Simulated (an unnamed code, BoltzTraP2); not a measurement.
**ZnO (zincite): gap and masses at several levels of theory**

Aim: how much do the gap and the masses of ZnO (zincite) depend on the level of theory, and what does each level cost?

Program: the unnamed code. Level of theory: DFT LDA, scalar-relativistic, plane waves, PAW, in the first sound run; inputs show where later runs differ. Results are calculated unless marked as measured.

**Measured values to reproduce.**

For ZnO, wurtzite (bulk crystal), “Band structure of ZnO from resonant x-ray emission spectroscopy” (2008, arxiv:0805.4641) quotes earlier work: band gap (fundamental direct gap at Gamma, experimental literature value) 3.4 eV [Rounded literature value quoted in passing for comparison with theory; sample, method and …].

### Step 1. The starting structure

The structure is hexagonal, space group P6_3mc (No. 186). Conventional cell: a = 3.249 Å, b = 3.249 Å, c = 5.206 Å, α = 90.00°, β = 90.00°, γ = 120.00°. Nearest to Zn lie 4 O at 1.97 to 1.98 Å. O has 4 Zn at 1.97 to 1.98 Å nearest. Farther neighbours and most contacts between anions are not listed.

### Step 2. Run at the given cell

The cell keeps its given size, so that the results do not carry the functional's error in volume. The ions relax in it.

input.yaml

```yaml
crystal:
  lattice:
    - [3.249308, 0.0, 0.0]
    - [-1.624654, 2.813983, 0.0]
    - [0.0, 0.0, 5.205709]
  atoms:
    - { symbol: Zn, position: [0.333333, 0.666667, 0.5] }
    - { symbol: Zn, position: [0.666667, 0.333333, 0.0] }
    - { symbol: O, position: [0.666667, 0.333333, 0.37901] }
    - { symbol: O, position: [0.333333, 0.666667, 0.87901] }
kpoints:
  mp_grid: { grid: [9, 9, 6] }
hamiltonian:
  xc: lda
scf:
  occupations: { method: gaussian, width: 0.02 }
output:
  forces: true
  stress: true
  eigenvalues: true
  populations: true
  write_density: true
  write_potential: true
  elf: true
  volumetric_format: npy
relax:
  adjacent_minimum: "off"
  f_tol: 0.001
  max_steps: 60
```

Started as:

```console
$ dft run input.yaml --threads 4 --pin off --max-ram 9216MiB --backend cpu --events-out ev --progress --plain --runs-dir out
```

Numbers of over 12 decimals in the logs are rounded to 6 here.

Log:

```text
[...]
atoms:
    - { symbol: Zn, position: [0.333333, 0.666667, 0.499167] }
    - { symbol: Zn, position: [0.666667, 0.333333, -0.000833166] }
    - { symbol: O, position: [0.666667, 0.333333, 0.379843] }
    - { symbol: O, position: [0.333333, 0.666667, 0.879843] }
--- Löwdin populations: 4 sites ---
  site symbol       q [e]
     0     Zn     10.5897
     1     Zn     10.5897
     2      O      7.2283
     3      O      7.2283
  spilling = 0.010112 (of n_electrons = 36.000000)
[key lines of the parts left out:]
SCF converged after 3 iterations
Free energy (F): -7603.886208 eV
Fermi energy:    7.137154 eV
P = ⅓ Tr σ = -7.0839 GPa (-70.839 kbar)
```

Wall time 5.2 s (4 threads of Arm Neoverse V2, shared host); peak memory 0.4 GiB; 19 s of CPU time.

Hardly anything moved in the relaxation; the energy changed by under 0.2 meV an atom.

Numbers from this step:

```
free energy                         : -7603.8862 eV
pressure                            : -7.084 GPa
energy per atom                     : -1900.9716 eV
volume per atom                     : 11.90 Å³
VBM k                               : 0, 0, 0
CBM k                               : 0, 0, 0
gap on the ground-state mesh        : 0.7347 eV
direct gap on the ground-state mesh : 0.7347 eV
```

### Step 3. Effective masses

Central differences along 13 directions give the curvature at each extremum. Two step lengths are used, which the caption names.

input.yaml

```yaml
crystal:
  lattice:
    - [3.2493078425, 0.0, 0.0]
    - [-1.6246539213, 2.8139831364, 0.0]
    - [0.0, 0.0, 5.205709]
  atoms:
    - { symbol: Zn, position: [0.3333333333, 0.6666666667, 0.4991668338] }
    - { symbol: Zn, position: [0.6666666667, 0.3333333333, -0.0008331662] }
    - { symbol: O, position: [0.6666666667, 0.3333333333, 0.3798431662] }
    - { symbol: O, position: [0.3333333333, 0.6666666667, 0.8798431662] }
kpoints:
  mp_grid: { grid: [9, 9, 6] }
hamiltonian:
  xc: lda
scf:
  occupations: { method: gaussian, width: 0.01 }
  n_extra_bands: 10
output:
  eigenvalues: true
  eigenstates:
    kpoints:
      - [0.0, 0.0, 0.0]
      - [0.004137147, -0.002068574, 0.0]
      - [0.0, 0.003582875, 0.0]
      - [0.0, 0.0, 0.006628115]
      - [0.002925405, 0.001070772, 0.0]
      - [0.002925405, -0.003996177, 0.0]
      - [0.002925405, -0.001462702, 0.004686785]
      - [0.002925405, -0.001462702, -0.004686785]
      [... 98 more points cut here ...]
checkpoint:
  read: start.run
  write: ck
  compress: false
  write_wavefunctions: false
  write_every: 100000
```

Log:

```text
[...]
Crystal: 4 atoms, lattice volume = 47.598 Å³
Basis set: ecut = 420 eV, 941 PW (Γ)
Bands: 28, of which v1, the nominal top of the filled ones, is band 18 counted from 1 (17 counted from 0)
Symmetry: 12 space group operations
[...]
k-points: 48 of 486 (time reversal used)
[...]
--- Band table (eV; the first three rows and the last of 48) ---
  k-point 0: bands = [... 14 lower, 5.9648, 6.6854, 6.7696, 6.7696, 7.5043, 11.8421, 14.8807, 19.4294, ... 6 higher]
  k-point 1: bands = [... 14 lower, 6.0196, 6.1164, 6.7161, 6.7161, 8.1595, 11.6234, 15.0758, 19.4335, ... 6 higher]
  k-point 2: bands = [... 14 lower, 6.1693, 6.1693, 6.5719, 6.5719, 9.1556, 11.0215, 15.6697, 18.1049, ... 6 higher]
  k-point 47: bands = [... 14 lower, 4.0275, 4.0275, 5.5383, 5.5383, 14.6394, 14.6394, 14.6470, 14.6470, ... 6 higher]
[key lines of the parts left out:]
SCF converged after 2 iterations
Free energy (F): -7603.886208 eV
Fermi energy:    7.137013 eV
```

Elapsed: 3.4 s, on 4 threads; peak memory 0.38 GiB.

Numbers from this step:

- gap: 0.7347 eV
- least direct gap at the extrema: 0.7347 eV

Principal masses from central differences at 0.008 and 0.03 1/Å; none where several bands meet, where no mass tensor could be fitted or where the gap at the point is too small for a parabola. Band extrema:

```tsv
band	point	k1	k2	k3	valleys in the zone	degeneracy	E - E_VBM (eV)	direct gap there (eV)	m1 (m_e)	m2 (m_e)	m3 (m_e)	DOS mass of one valley (m_e)	conductivity mass (m_e)	non-parabolicity (1/eV)
conduction	Γ	0	0	0	1	1	0.7347	0.7347	0.135	0.135	0.139	0.136	0.136	-
valence	Γ	0	0	0	1	2	0	0.7347	-	-	-	-	-	-
```

The refined gap is 0.735 eV, within a few meV of the value on the ground-state mesh.

### Step 4. Ground state, PBE with spin–orbit coupling

This step: DFT PBE, spin-orbit coupling, plane waves, PAW (unnamed code).

input.yaml, the sections that differ from step 3:

```yaml
hamiltonian:
  xc: pbe
  pseudopotentials: { kind: paw_fr }
scf:
  occupations: { method: gaussian, width: 0.01 }
output:
  forces: true
  stress: true
  eigenvalues: true
  populations: true
magnetization:
  noncollinear: true
  spin_orbit: true
# crystal, kpoints: as in step 3
# checkpoint: removed
```

Log:

```text
[...]
non-collinear run that drives no moment, with spin-orbit: no starting moment large enough to seed its density (crystal.atoms[].spin), no starting occupations that ask for one, no magnetisation constraint and no magnetic field, so the semilocal B_xc is pinned to zero
Crystal: 4 atoms, lattice volume = 47.598 Å³
[...]
k-point 2: bands = [... 32 lower, 7.0146, 7.0146, 7.0479, 7.0479, 9.6766, 9.6766, 11.5850, 11.5850, ... 4 higher]
  k-point 47: bands = [... 32 lower, 5.9979, 5.9979, 6.0118, 6.0118, 15.2338, 15.2338, 15.2342, 15.2342, ... 4 higher]
--- Löwdin populations: 4 sites ---
  site symbol       q [e]
     0     Zn     10.5733
     1     Zn     10.5733
     2      O      7.2542
     3      O      7.2542
  spilling = 0.009580 (of n_electrons = 36.000000)
[key lines of the parts left out:]
SCF converged after 9 iterations
Magnetization: |M| = 0.0000 μB,  M = (+0.0000, +0.0000, +0.0000) μB
Free energy (F): -7773.803829 eV
Fermi energy:    7.635993 eV
P = ⅓ Tr σ = 4.8883 GPa (48.883 kbar)
```

Elapsed: 7.5 s, on 4 threads; peak memory 0.61 GiB.

This step gave:

```yaml
free_energy: -7773.8038 eV
pressure: 4.888 GPa
energy_per_atom: -1943.4510 eV
gap_on_the_ground_state_mesh: 0.7843 eV
direct_gap_on_the_ground_state_mesh: 0.7843 eV
```

For the gap on the ground-state mesh, step 3 gave 0.735 eV; this run, with PBE spin-orbit and other band count, gives 0.784 eV.

### Step 5. Effective masses, PBE with spin–orbit coupling

Edit input.yaml of step 4 so:

```diff
@@ -3,3 +3,3 @@
     - [3.2493078425, 0.0, 0.0]
-    - [-1.6246539213, 2.8139831364, 0.0]
+    - [-1.6246539213, 2.8139831363, 0.0]
     - [0.0, 0.0, 5.205709]
@@ -17,7 +17,16 @@
   occupations: { method: gaussian, width: 0.01 }
+  n_extra_bands: 20
 output:
-  forces: true
-  stress: true
   eigenvalues: true
-  populations: true
+  eigenstates:
+    kpoints:
+      - [0.0, 0.0, 0.0]
+      - [0.004137147, -0.002068574, 0.0]
+      - [0.0, 0.003582875, 0.0]
+      - [0.0, 0.0, 0.006628115]
+      - [0.002925405, 0.001070772, 0.0]
+      - [0.002925405, -0.003996177, 0.0]
+      - [0.002925405, -0.001462702, 0.004686785]
+      - [0.002925405, -0.001462702, -0.004686785]
+      [... 98 more points cut here ...]
 magnetization:
@@ -25 +34,7 @@
   spin_orbit: true
+checkpoint:
+  read: start.run
+  write: ck
+  compress: false
+  write_wavefunctions: false
+  write_every: 100000
```

Log:

```text
[...]
k-point 0: bands = [... 32 lower, 7.2113, 7.2113, 7.2438, 7.2438, 8.0281, 8.0281, 12.4440, 12.4440, ... 16 higher]
  k-point 1: bands = [... 32 lower, 7.1584, 7.1584, 7.1896, 7.1896, 8.6720, 8.6720, 12.2127, 12.2127, ... 16 higher]
  k-point 2: bands = [... 32 lower, 7.0145, 7.0145, 7.0479, 7.0479, 9.6766, 9.6766, 11.5850, 11.5850, ... 16 higher]
  k-point 47: bands = [... 32 lower, 5.9979, 5.9979, 6.0117, 6.0117, 15.2337, 15.2337, 15.2342, 15.2342, ... 16 higher]
[key lines of the parts left out:]
SCF converged after 3 iterations
Magnetization: |M| = 0.0000 μB,  M = (+0.0000, +0.0000, +0.0000) μB
Free energy (F): -7773.803925 eV
Fermi energy:    7.635956 eV
```

Elapsed: 21 s, on 4 threads; peak memory 0.63 GiB; 82 s of CPU time.

This step gave:

```
free energy                     : -7773.8039 eV
gap                             : 0.7843 eV
valence splittings              : 0.0325, 0.1051 eV below the top, at the valence-band maximum
least direct gap at the extrema : 0.7843 eV
```

Principal masses from central differences at 0.008 and 0.03 1/Å; none where several bands meet, where no mass tensor could be fitted or where the gap at the point is too small for a parabola; none for the valence maximum, since another band lies close below it and the curvature changes within a few kT or between the two step lengths. Band extrema:

```tsv
band	point	k1	k2	k3	valleys in the zone	degeneracy	E - E_VBM (eV)	direct gap there (eV)	m1 (m_e)	m2 (m_e)	m3 (m_e)	DOS mass of one valley (m_e)	conductivity mass (m_e)	non-parabolicity (1/eV)
conduction	Γ	0	0	0	1	2	0.7843	0.7843	0.144	0.144	0.147	0.145	0.145	-
valence	Γ	0	0	0	1	2	0	0.7843	-	-	-	-	-	-
```

The gap goes from 0.73 eV at the first level to 0.78 eV.

### Step 6. Ground state, BLYP

This step: DFT BLYP, scalar-relativistic, plane waves, PAW (unnamed code).

input.yaml

```yaml
crystal:
  lattice:
    - [3.2493078425, 0.0, 0.0]
    - [-1.6246539213, 2.8139831364, 0.0]
    - [0.0, 0.0, 5.205709]
  atoms:
    - { symbol: Zn, position: [0.3333333333, 0.6666666667, 0.4991668338] }
    - { symbol: Zn, position: [0.6666666667, 0.3333333333, -0.0008331662] }
    - { symbol: O, position: [0.6666666667, 0.3333333333, 0.3798431662] }
    - { symbol: O, position: [0.3333333333, 0.6666666667, 0.8798431662] }
kpoints:
  mp_grid: { grid: [9, 9, 6] }
hamiltonian:
  xc: blyp
scf:
  occupations: { method: gaussian, width: 0.01 }
output:
  forces: true
  stress: true
  eigenvalues: true
  populations: true
```

Log:

```text
[...]
Crystal: 4 atoms, lattice volume = 47.598 Å³
Basis set: ecut = 420 eV, 941 PW (Γ), exchange–correlation on 48×48×72 points (8 copies of the dense FFT grid, shifted against one another)
Bands: 22, of which v1, the nominal top of the filled ones, is band 18 counted from 1 (17 counted from 0)
Symmetry: 12 space group operations
[...]
k-points: 48 of 486 (time reversal used)
[...]
k-point 2: bands = [... 14 lower, 6.9156, 6.9156, 7.3115, 7.3115, 10.0684, 11.9534, 16.7135, 19.1402]
  k-point 47: bands = [... 14 lower, 4.8358, 4.8358, 6.2924, 6.2924, 15.5743, 15.5743, 15.7624, 15.7624]
--- Löwdin populations: 4 sites ---
  site symbol       q [e]
     0     Zn     10.5722
     1     Zn     10.5722
     2      O      7.2628
     3      O      7.2628
  spilling = 0.009164 (of n_electrons = 36.000000)
[key lines of the parts left out:]
SCF converged after 7 iterations
Free energy (F): -7796.699483 eV
Fermi energy:    7.982933 eV
P = ⅓ Tr σ = 9.4265 GPa (94.265 kbar)
```

The job ended after 1.5 s (4 threads; peak memory 0.39 GiB; 5.2 s of CPU time).

This step gave:

| Quantity | Value |
| --- | --- |
| free energy | -7796.6995 eV |
| pressure | 9.426 GPa |
| energy per atom | -1949.1749 eV |
| gap on the ground-state mesh | 0.9545 eV |
| direct gap on the ground-state mesh | 0.9545 eV |

For the gap on the ground-state mesh, step 3 gave 0.735 eV; this run, with BLYP and other band count, gives 0.954 eV.

### Step 7. Effective masses, BLYP

Edit input.yaml of step 6 so:

```diff
@@ -3,3 +3,3 @@
     - [3.2493078425, 0.0, 0.0]
-    - [-1.6246539213, 2.8139831364, 0.0]
+    - [-1.6246539213, 2.8139831363, 0.0]
     - [0.0, 0.0, 5.205709]
@@ -16,6 +16,21 @@
   occupations: { method: gaussian, width: 0.01 }
+  n_extra_bands: 10
 output:
-  forces: true
-  stress: true
   eigenvalues: true
-  populations: true
+  eigenstates:
+    kpoints:
+      - [0.0, 0.0, 0.0]
+      - [0.004137147, -0.002068574, 0.0]
+      - [0.0, 0.003582875, 0.0]
+      - [0.0, 0.0, 0.006628115]
+      - [0.002925405, 0.001070772, 0.0]
+      - [0.002925405, -0.003996177, 0.0]
+      - [0.002925405, -0.001462702, 0.004686785]
+      - [0.002925405, -0.001462702, -0.004686785]
+      [... 98 more points cut here ...]
+checkpoint:
+  read: start.run
+  write: ck
+  compress: false
+  write_wavefunctions: false
+  write_every: 100000
```

Log:

```text
[...]
Crystal: 4 atoms, lattice volume = 47.598 Å³
Basis set: ecut = 420 eV, 941 PW (Γ), exchange–correlation on 48×48×72 points (8 copies of the dense FFT grid, shifted against one another)
Bands: 28, of which v1, the nominal top of the filled ones, is band 18 counted from 1 (17 counted from 0)
Symmetry: 12 space group operations
[...]
k-points: 48 of 486 (time reversal used)
[...]
--- Band table (eV; the first three rows and the last of 48) ---
  k-point 0: bands = [... 14 lower, 6.7143, 7.4238, 7.5057, 7.5057, 8.4602, 12.7778, 15.9291, 20.4045, ... 6 higher]
  k-point 1: bands = [... 14 lower, 6.7683, 6.8958, 7.4532, 7.4532, 9.0736, 12.5591, 16.1220, 20.4118, ... 6 higher]
  k-point 2: bands = [... 14 lower, 6.9156, 6.9156, 7.3115, 7.3115, 10.0685, 11.9534, 16.7135, 19.1402, ... 6 higher]
  k-point 47: bands = [... 14 lower, 4.8358, 4.8358, 6.2924, 6.2924, 15.5743, 15.5743, 15.7624, 15.7624, ... 6 higher]
[key lines of the parts left out:]
SCF converged after 2 iterations
Free energy (F): -7796.699483 eV
Fermi energy:    7.982945 eV
```

The job ended after 3.7 s (4 threads; peak memory 0.38 GiB; 14 s of CPU time).

This step gave:

| Item | Value |
| --- | --- |
| gap | 0.9545 eV |
| least direct gap at the extrema | 0.9545 eV |

Principal masses from central differences at 0.008 and 0.03 1/Å; none where several bands meet, where no mass tensor could be fitted or where the gap at the point is too small for a parabola. Band extrema:

```tsv
band	point	k1	k2	k3	valleys in the zone	degeneracy	E - E_VBM (eV)	direct gap there (eV)	m1 (m_e)	m2 (m_e)	m3 (m_e)	DOS mass of one valley (m_e)	conductivity mass (m_e)	non-parabolicity (1/eV)
conduction	Γ	0	0	0	1	1	0.9545	0.9545	0.165	0.165	0.166	0.165	0.165	-
valence	Γ	0	0	0	1	2	0	0.9545	-	-	-	-	-	-
```

The gap goes from 0.73 eV at the first level to 0.95 eV.

### Step 8. Self-consistent run, r2SCAN

The same cell under r2SCAN, with the cutoff that its files recommend.

This step: DFT r2SCAN, scalar-relativistic, plane waves, PAW (unnamed code).

input.yaml

```yaml
crystal:
  lattice:
    - [3.2493078425, 0.0, 0.0]
    - [-1.6246539213, 2.8139831364, 0.0]
    - [0.0, 0.0, 5.205709]
  atoms:
    - { symbol: Zn, position: [0.3333333333, 0.6666666667, 0.4991668338] }
    - { symbol: Zn, position: [0.6666666667, 0.3333333333, -0.0008331662] }
    - { symbol: O, position: [0.6666666667, 0.3333333333, 0.3798431662] }
    - { symbol: O, position: [0.3333333333, 0.6666666667, 0.8798431662] }
kpoints:
  mp_grid: { grid: [9, 9, 6] }
hamiltonian:
  xc: r2scan
scf:
  occupations: { method: gaussian, width: 0.01 }
output:
  forces: true
  stress: true
  eigenvalues: true
  populations: true
```

Log:

```text
[...]
Crystal: 4 atoms, lattice volume = 47.598 Å³
Basis set: ecut = 500 eV, 1213 PW (Γ), exchange–correlation on 96×96×160 points (64 copies of the dense FFT grid, shifted against one another)
Bands: 22, of which v1, the nominal top of the filled ones, is band 18 counted from 1 (17 counted from 0)
Symmetry: 12 space group operations
[...]
k-point 2: bands = [... 14 lower, 6.2460, 6.2460, 6.6516, 6.6516, 9.7071, 11.7361, 16.6087, 19.1789]
  k-point 47: bands = [... 14 lower, 4.1271, 4.1271, 5.5985, 5.5985, 15.3755, 15.3755, 15.5680, 15.5680]
--- Löwdin populations: 4 sites ---
  site symbol       q [e]
     0     Zn     10.5421
     1     Zn     10.5421
     2      O      7.2906
     3      O      7.2906
  spilling = 0.009294 (of n_electrons = 36.000000)
[key lines of the parts left out:]
SCF converged after 8 iterations
Free energy (F): -7789.851244 eV
Fermi energy:    7.466374 eV
P = ⅓ Tr σ = -1.1311 GPa (-11.311 kbar)
```

The job ended after 3.3 s (4 threads; peak memory 0.48 GiB).

Numbers from this step:

```yaml
free_energy: -7789.8512 eV
pressure: -1.131 GPa
energy_per_atom: -1947.4628 eV
gap_on_the_ground_state_mesh: 1.233 eV
direct_gap_on_the_ground_state_mesh: 1.233 eV
```

Against step 6 (now r2SCAN and cutoff 500 eV), the gap on the ground-state mesh goes from 0.954 to 1.23 eV.

### Step 9. Curvature at the band edges, r2SCAN

The geometry of step 7 again, with the functional and the cutoff changed.

Edit input.yaml of step 8 so:

```diff
@@ -3,3 +3,3 @@
     - [3.2493078425, 0.0, 0.0]
-    - [-1.6246539213, 2.8139831364, 0.0]
+    - [-1.6246539213, 2.8139831363, 0.0]
     - [0.0, 0.0, 5.205709]
@@ -16,6 +16,21 @@
   occupations: { method: gaussian, width: 0.01 }
+  n_extra_bands: 10
 output:
-  forces: true
-  stress: true
   eigenvalues: true
-  populations: true
+  eigenstates:
+    kpoints:
+      - [0.0, 0.0, 0.0]
+      - [0.004137147, -0.002068574, 0.0]
+      - [0.0, 0.003582875, 0.0]
+      - [0.0, 0.0, 0.006628115]
+      - [0.002925405, 0.001070772, 0.0]
+      - [0.002925405, -0.003996177, 0.0]
+      - [0.002925405, -0.001462702, 0.004686785]
+      - [0.002925405, -0.001462702, -0.004686785]
+      [... 98 more points cut here ...]
+checkpoint:
+  read: start.run
+  write: ck
+  compress: false
+  write_wavefunctions: false
+  write_every: 100000
```

Total energies of two functionals don't compare. The cutoff isn't typed and follows the default for these files.

Log:

```text
[...]
Crystal: 4 atoms, lattice volume = 47.598 Å³
Basis set: ecut = 500 eV, 1213 PW (Γ), exchange–correlation on 96×96×160 points (64 copies of the dense FFT grid, shifted against one another)
Bands: 28, of which v1, the nominal top of the filled ones, is band 18 counted from 1 (17 counted from 0)
Symmetry: 12 space group operations
[...]
k-points: 48 of 486 (time reversal used)
[...]
--- Band table (eV; the first three rows and the last of 48) ---
  k-point 0: bands = [... 14 lower, 6.0393, 6.7614, 6.8499, 6.8499, 8.0829, 12.6901, 15.7041, 20.5292, ... 6 higher]
  k-point 1: bands = [... 14 lower, 6.0950, 6.2623, 6.7972, 6.7972, 8.6762, 12.4278, 15.9382, 20.5297, ... 6 higher]
  k-point 2: bands = [... 14 lower, 6.2461, 6.2461, 6.6518, 6.6518, 9.7071, 11.7362, 16.6088, 19.1789, ... 6 higher]
  k-point 47: bands = [... 14 lower, 4.1272, 4.1272, 5.5986, 5.5986, 15.3756, 15.3756, 15.5680, 15.5680, ... 6 higher]
[key lines of the parts left out:]
SCF converged after 2 iterations
Free energy (F): -7789.851244 eV
Fermi energy:    7.466464 eV
```

The job ended after 6.4 s (4 threads; peak memory 0.48 GiB; 24 s of CPU time).

This step gave:

- gap: 1.233 eV
- least direct gap at the extrema: 1.233 eV

Principal masses from central differences at 0.008 and 0.03 1/Å; none where several bands meet, where no mass tensor could be fitted or where the gap at the point is too small for a parabola. Band extrema:

```tsv
band	point	k1	k2	k3	valleys in the zone	degeneracy	E - E_VBM (eV)	direct gap there (eV)	m1 (m_e)	m2 (m_e)	m3 (m_e)	DOS mass of one valley (m_e)	conductivity mass (m_e)	non-parabolicity (1/eV)
conduction	Γ	0	0	0	1	1	1.233	1.233	0.186	0.186	0.186	0.186	0.186	-
valence	Γ	0	0	0	1	2	0	1.233	-	-	-	-	-	-
```

The gap goes from 0.73 eV at the first level to 1.23 eV.

(Continued in part 2 of 2.)

[Launcher and loader lines and one remark on files are left out of these logs.]

[Logs are printed without paths, hosts, clocks, repeated set-up lines and the standing remarks that a program may print on its own settings, such as how far it seeks lower states.]

[Hosts, paths, dates, database ids (printed as entryN), source tags and the programs' standing remarks are cut or masked in the printed files.]
